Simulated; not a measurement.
# Si_Hf (0) in a 96-atom cell of HfO2 (P2_1/c), part 2 of 2

Aim: the structure, spin and electronic states of Si_Hf in HfO2 (P2_1/c) with charge 0. The model is a cell of 96 host atoms with 1 Hf taken out and 1 Si put in.

Plane-wave PAW DFT, r2SCAN; relaxation and single points of a defect supercell.

So far: The structure; Relaxing the atoms, r2SCAN.

### Step 3. Single point on the relaxed structure

Level of this step: plane-wave PAW DFT, r2SCAN; single point of a neutral defect supercell on the structure relaxed with r2SCAN; PAW set soft_1.

Defect states can disperse in a cell of this size, so the energy is taken again at a 2×2×2 shifted mesh, on the relaxed structure. This run also reports how far each state near the gap is spread.

The sampling is now a 2×2×2 shifted mesh.

The input, q0.point/input.yaml:

```yaml
crystal:
  checkpoint: "../q0.relax.run"
  host: checkpoint
basis:
  ecutwfc: 500
  xc_grid: 2
hamiltonian:
  xc: r2scan
  pseudopotentials: { kind: paw, paw: { folder: soft_1 } }
kpoints:
  mp_grid: { grid: [2, 2, 2], shift: [0.5, 0.5, 0.5] }
scf:
  occupations: { method: fermi_dirac, width: 0.01 }
  max_iter: 80
output:
  forces: true
  eigenvalues: true
  charged_corrections:
    epsilon: [[5.04, 0.0, 0.14], [0.0, 5.07, 0.0], [0.14, 0.0, 4.75]]
    static_epsilon: [[20.65, 0.0, 1.35], [0.0, 18.84, 0.0], [1.35, 0.0, 15.26]]
    defect_position: [0.638089, 0.520914, 0.604131]
  eigenstates: { localisation: true }
  populations: true
  band_densities: [{ bands: [v1, v1] }, { bands: [c1, c1] }]
  write_density: true
  write_potential: true
  volumetric_format: npy
checkpoint:
  read: "../q0.relax.run"
  write: "../q0.point.run"
  compress: false
  write_wavefunctions: false
  write_every: 100000
```

Launch:

```sh
$ dft run input.yaml --threads 5 --pin off --max-ram 37683MiB --backend cuda --events-out ev --progress --plain --runs-dir out
```

Numbers of over 12 decimals in the logs are rounded to 6 here.

What it wrote:

```text
[...]
crystal.checkpoint: the structure is that of <dir>, a `relax` run, at its step 9: its result, under r2scan at a charge of 0 e; 96 atoms read, 0 with a starting moment; crystal.structure_sha256 for this input is
[...]
GPU FFT provider: cuFFT
GPU libraries: cuBLAS 13.8.2, cuFFT 12.4.0, cuSOLVER 12.3.4
Crystal: 96 atoms, lattice volume = 1107.655 Å³
Basis set: ecut = 500 eV, 28081 PW (Γ), exchange–correlation on 150×160×160 points (8 copies of the dense FFT grid, shifted against one another)
Bands: 717, of which v1, the nominal top of the filled ones, is band 597 counted from 1 (596 counted from 0)
Symmetry: 1 space group operations
[...]
k-points: 4 of 8 (time reversal used)
[...]
Stability of the state it starts from, as read at its close in the unpolarized treatment: not read negative (Ritz values of 1 − χ₀K, real part plus size of imaginary part, from 1.0 to 1.3, by its mixing steps under no symmetry)
[...]
GPU buffer pool allocated for 480000 grid points (all kernels)
[...]
SCF iter   4: F=-524969.561085 eV  HF=-524969.561085 eV  |F-HF|=7.45e-9  |Δ(HF+E_count)|=   4.19e-9  Δρ=1.73e-6  dr2=2.45e-8  dr2_τ=2.09e-9  ethr=8.38e-12  ⟨swp⟩=11.0  Hψ=30542  notcnv=0
SCF 1 converged in 4 iterations: F = -524969.561085 eV  dr2 = 2.45e-8
[...]
SCF converged after 4 iterations
Free energy (F): -524969.561085 eV
[...]
Internal energy: -524969.561085 eV  (E = F + TS)
E sigma→0 (E₀):  -524969.561085 eV
Fermi energy:    14.685414 eV
[...]
--- Forces (eV/Å), atoms counted from 1 ---
  atom   1  Hf     0.00957954    -0.00144078     0.00283682
  atom   2  Hf     0.00301322    -0.00039061     0.00297809
  [... 19 atoms left out ...]
  atom  22  O      0.00155054    -0.00129105    -0.00364603
  [... 30 atoms left out ...]
  atom  53  O      0.00827006     0.00259305    -0.00134547
  [... 9 atoms left out ...]
  atom  63  Hf    -0.00500984     0.00278959     0.00045360
  [... 4 atoms left out ...]
  atom  68  O     -0.00280362    -0.00377661     0.00922662
  [... 4 atoms left out ...]
  atom  73  Hf     0.00087076     0.00426048    -0.00425120
  [... 10 atoms left out ...]
  atom  84  O     -0.00808952     0.00194092    -0.00162020
  [... 3 atoms left out ...]
  atom  88  Si     0.00781650     0.00700303     0.00571509
  [... 1 atom left out ...]
  atom  90  O      0.00500966    -0.00671133    -0.00027012
  atom  91  O     -0.00331404    -0.01788907     0.00397669
  [... 1 atom left out ...]
  atom  93  O      0.00349726    -0.00459117    -0.00669915
  [... 3 atoms left out ...]
  max |Σ_I F_I| component: 6.15e-4 eV/Å
--- Band table (eV) ---
[...]
[... further k-points left out ...]
--- Löwdin populations: 96 sites ---
  site symbol       q [e]
     0     Hf     24.4895
     1     Hf     24.4924
  [... 19 atoms left out ...]
    21      O      6.7253
  [... 30 atoms left out ...]
    52      O      6.6965
  [... 9 atoms left out ...]
    62     Hf     24.4843
  [... 4 atoms left out ...]
    67      O      6.7677
  [... 4 atoms left out ...]
    72     Hf     24.4756
  [... 10 atoms left out ...]
    83      O      6.7015
  [... 3 atoms left out ...]
    87     Si      2.3756
  [... 1 atom left out ...]
    89      O      6.6675
    90      O      6.7574
  [... 1 atom left out ...]
    92      O      6.7601
  [... 3 atoms left out ...]
  spilling = 0.002839 (of n_electrons = 1194.000000)
--- Band densities, each state counted as filled ---
  window                                       electrons  max residual (eV)  cut levels
  bands: [v1, v1]                               2.000000             2.0e-9           0
  bands: [c1, c1]                               2.000000             8.0e-5           0
```

Elapsed: 17 s, on 1 × NVIDIA H100 80GB HBM3 with 5 threads of AMD EPYC 7R13 (Zen 3), shared host; peak memory 3.9 GiB; 64 s of CPU time.

Under r2SCAN at a 2×2×2 shifted mesh the largest force component on this structure is 0.02 eV/Å.

States next to the filling edge at the first k-point, on the run's own zero (eigenstates.tsv). The participation number counts the atoms that a state is spread over, of 96; bands count from 0.

```tsv
spin	band	energy (eV)	occupation	participation	largest share on	share
both	591	11.924	2.00	35.5	O95	0.08
both	592	11.956	2.00	55.9	O91	0.05
both	593	11.998	2.00	36.6	O21	0.07
both	594	12.164	2.00	24.6	O22	0.07
both	595	12.220	2.00	22.1	O90	0.14
both	596	12.331	2.00	12.9	O90	0.20
both	597	17.105	0.00	58.5	Hf73	0.05
both	598	17.163	0.00	53.1	Hf63	0.05
both	599	17.281	0.00	64.3	Hf1	0.03
both	600	17.411	0.00	57.5	Hf39	0.05
both	601	17.446	0.00	50.6	Hf15	0.06
```

Under r2SCAN at the first k-point of a 2×2×2 shifted mesh, the highest filled state is spread over 13 of 96 atoms, and the lowest empty one, 4.77 eV above it, is spread over 58 of 96 atoms.

Löwdin populations of the atoms near the centre, and their excess over far atoms of the same element, which can also hold differences between inequivalent host sites (the log counts sites from 0):

```tsv
atom	distance from the centre (Å)	electrons	excess
Si88	0.26	2.376	-
O68	1.61	6.768	0.065
O91	1.76	6.757	0.054
O93	1.82	6.760	0.057
O22	1.94	6.725	0.022
O84	1.99	6.701	-0.002
O53	2.40	6.697	-0.006
O90	2.71	6.668	-0.035
```

Smooth density of the highest filled band in the ab plane at fractional z = 0.604, through the centre, with atoms of Hf and O and Si within 0.45 Å of it.

Ten steps, logarithmic in the rise over the least value, from '0' (0.00 Å⁻³) to '9' (0.15 Å⁻³), each cell a mean:
```
52000000000001100000000002577
51000000000013200000000013699
32000000000001100000000001466
32000000000000000000000000012
10000000000000000000000000001
00000000000000000000000000000
33210000000000000100000000001
44310000000012211110012210001
23210000000012431110124431000
01000000000012321000024421000
00000000000000110000012110000
10001000000000000000000000122
30000000000013431000000001356
31000000000015641012100001477
32100000000001310012210000244
21000000000000000011110000002
00000000000000000000000000000
11100000000000000000000001100
33310000000000000000000000001
34310000000000001000000000001
11110000000000000000000000000
00000000000000000000000000000
00000000000000000000000000000
21011000000000000000000001233
```
Columns run along a (10.2 Å), rows up along b (10.4 Å). Atoms in or near the plane, at fractional coordinates: Hf at (0.36, 0.27), Hf at (0.14, 0.02), O at (0.48, 0.42), Hf at (0.37, 0.77), Hf at (0.14, 0.52), O at (0.47, 0.91), Hf at (0.85, 0.28), Hf at (0.64, 0.02), O at (0.97, 0.41), Si at (0.61, 0.52), O at (0.97, 0.91).

Smooth density of the lowest empty band in the ab plane at fractional z = 0.604, through the centre, with atoms of Hf and O and Si within 0.45 Å of it.

Ten steps, logarithmic in the rise over the least value, from '0' (0.00 × 1e-2 Å⁻³) to '9' (1.54 × 1e-2 Å⁻³), each cell a mean:
```
54588666543203555787666543135
42688533455424533787324554357
22466412566532423565314676434
01233213577532201233115787312
20123335676776410011135776664
31023456876887410011245569986
31245556666654200011234448875
22466654357641000111124433443
02578752145430000233214541111
23689741122210001356523431012
57877665321000112467751220013
57877887532002322467751010014
44589765543214642467641122114
32588634555424752455422455434
22466422577632441222113677533
00233312578632210111114797432
30023345656776410123345677886
41024557865887420134566548986
31135556656644310245554565665
21356654357631101456542565322
02478752145420111578641344200
34589741122211344588632121001
57877665321002578877775320013
67877887532003579878997531024
```
Columns run along a (10.2 Å), rows up along b (10.4 Å). Atoms in or near the plane, at fractional coordinates: Hf at (0.36, 0.27), Hf at (0.14, 0.02), O at (0.48, 0.42), Hf at (0.37, 0.77), Hf at (0.14, 0.52), O at (0.47, 0.91), Hf at (0.85, 0.28), Hf at (0.64, 0.02), O at (0.97, 0.41), Si at (0.61, 0.52), O at (0.97, 0.91).

Valence density in the ab plane at fractional z = 0.604, through the centre, with atoms of Hf and O and Si within 0.45 Å of it. It is the smooth field of the valence electrons, not physical close to the nuclei.

Values in e/Å³, 13 rows by 16 columns, each cell a mean:
```
 1  2  5  1  0  0  0  2  1  2  5  1  0  0  1  3
 1  0  0  0  0  0  1  3  1  0  0  0  0  0  1  3
 0  0  0  0  1  6  5  0  0  0  0  0  1  5  3  0
 0  0  0  0  0  4  3  0  0  0  0  0  1  4  2  0
 1  0  0  0  0  0  0  0  1  1  0  0  1  0  0  0
 0  5 17  2  0  0  0  0  0  0  0  0  1  0  0  0
 1  7 23  3  0  0  0  1  1  0  0  0  0  0  0  1
 2  0  0  0  0  0  1  4  3  0  0  0  0  0  1  4
 0  0  0  0  0  2  2  1  0  0  0  0  1  4  2  1
 0  0  0  0  1  9  6  0  0  0  0  0  1 12  5  0
 1  0  0  0  0  1  0  0  1  0  0  0  0  1  0  0
 0  1  2  0  0  0  0  0  0  1  2  1  0  0  0  0
 0 12 33  4  0  0  0  0  0 10 34  4  0  0  0  0
```
Columns run along a (10.2 Å), rows up along b (10.4 Å). Atoms in or near the plane, at fractional coordinates: Hf at (0.36, 0.27), Hf at (0.14, 0.02), O at (0.48, 0.42), Hf at (0.37, 0.77), Hf at (0.14, 0.52), O at (0.47, 0.91), Hf at (0.85, 0.28), Hf at (0.64, 0.02), O at (0.97, 0.41), Si at (0.61, 0.52), O at (0.97, 0.91).

From the caveats of place-levels on the r2SCAN run of this state at a 2×2×2 shifted mesh, each cut to its opening words:

- charge 0: the far atoms show a dipole or second moment of the defect's charge, for which the correction takes or leaves out 0.105 eV: further moments aren't read, and [...]
- charge 0: its displacements don't fall off away from the defect: farther atoms stand 0.038 Å off the host's places

### Step 4. Outcome

| Property | Result |
| --- | --- |
| charge | 0 |
| total moment | none, the run has no spin polarisation |
| energy gained in the first finished relaxation of this state as set up | 4.64 eV, from the randomly displaced start |
| largest displacement from the ideal sites | 0.56 Å |
| neighbours of Si88 | O 1.72, O 1.76, O 1.80, O 1.81, O 1.88, O 2.49 Å |
| move of Si88 off its site | 0.26 Å |
| highest filled state at the first k-point | spread over 13 of 96 atoms |
| lowest empty state at the first k-point | 4.77 eV above it, spread over 58 of 96 atoms |

What this shows: At charge 0 the cell relaxes by 4.64 eV from its start (a figure that depends in part on that start) in its first finished relaxation; after the last one (r2SCAN) atoms stand up to 0.56 Å from the ideal sites; at the first k-point the highest filled state is spread over 13 of 96 atoms and the lowest empty one lies 4.77 eV above it. place-levels (r2SCAN) holds charge 0 at 0 μB, and puts (+1/0) at 0.10 eV and (0/−1) at 3.95 eV above the valence top, with a gap of 4.60 eV. The energy fell by 4.642 eV from the randomly displaced start; against the sites as typed, O68 ends farthest off, by 0.56 Å, once the mean shift is taken out. Keep in mind: r2SCAN makes the gap too small and tends to spread out bound carriers; spin–orbit coupling, which can matter with heavy atoms, is left out.

[Logs are printed without paths, hosts, clocks, repeated set-up lines and the standing remarks that a program may print on its own settings, such as how far it seeks lower states.]

[Hosts, paths, dates, database ids (printed as entryN), source tags and the programs' standing remarks are cut or masked in the printed files.]

[A defect's name tells the site on which it was built; relaxed atoms can leave that site.]

[For some hosts the program warned that the k-mesh of the response run may be too coarse for force constants and the static dielectric constant; such warnings are not shown here.]
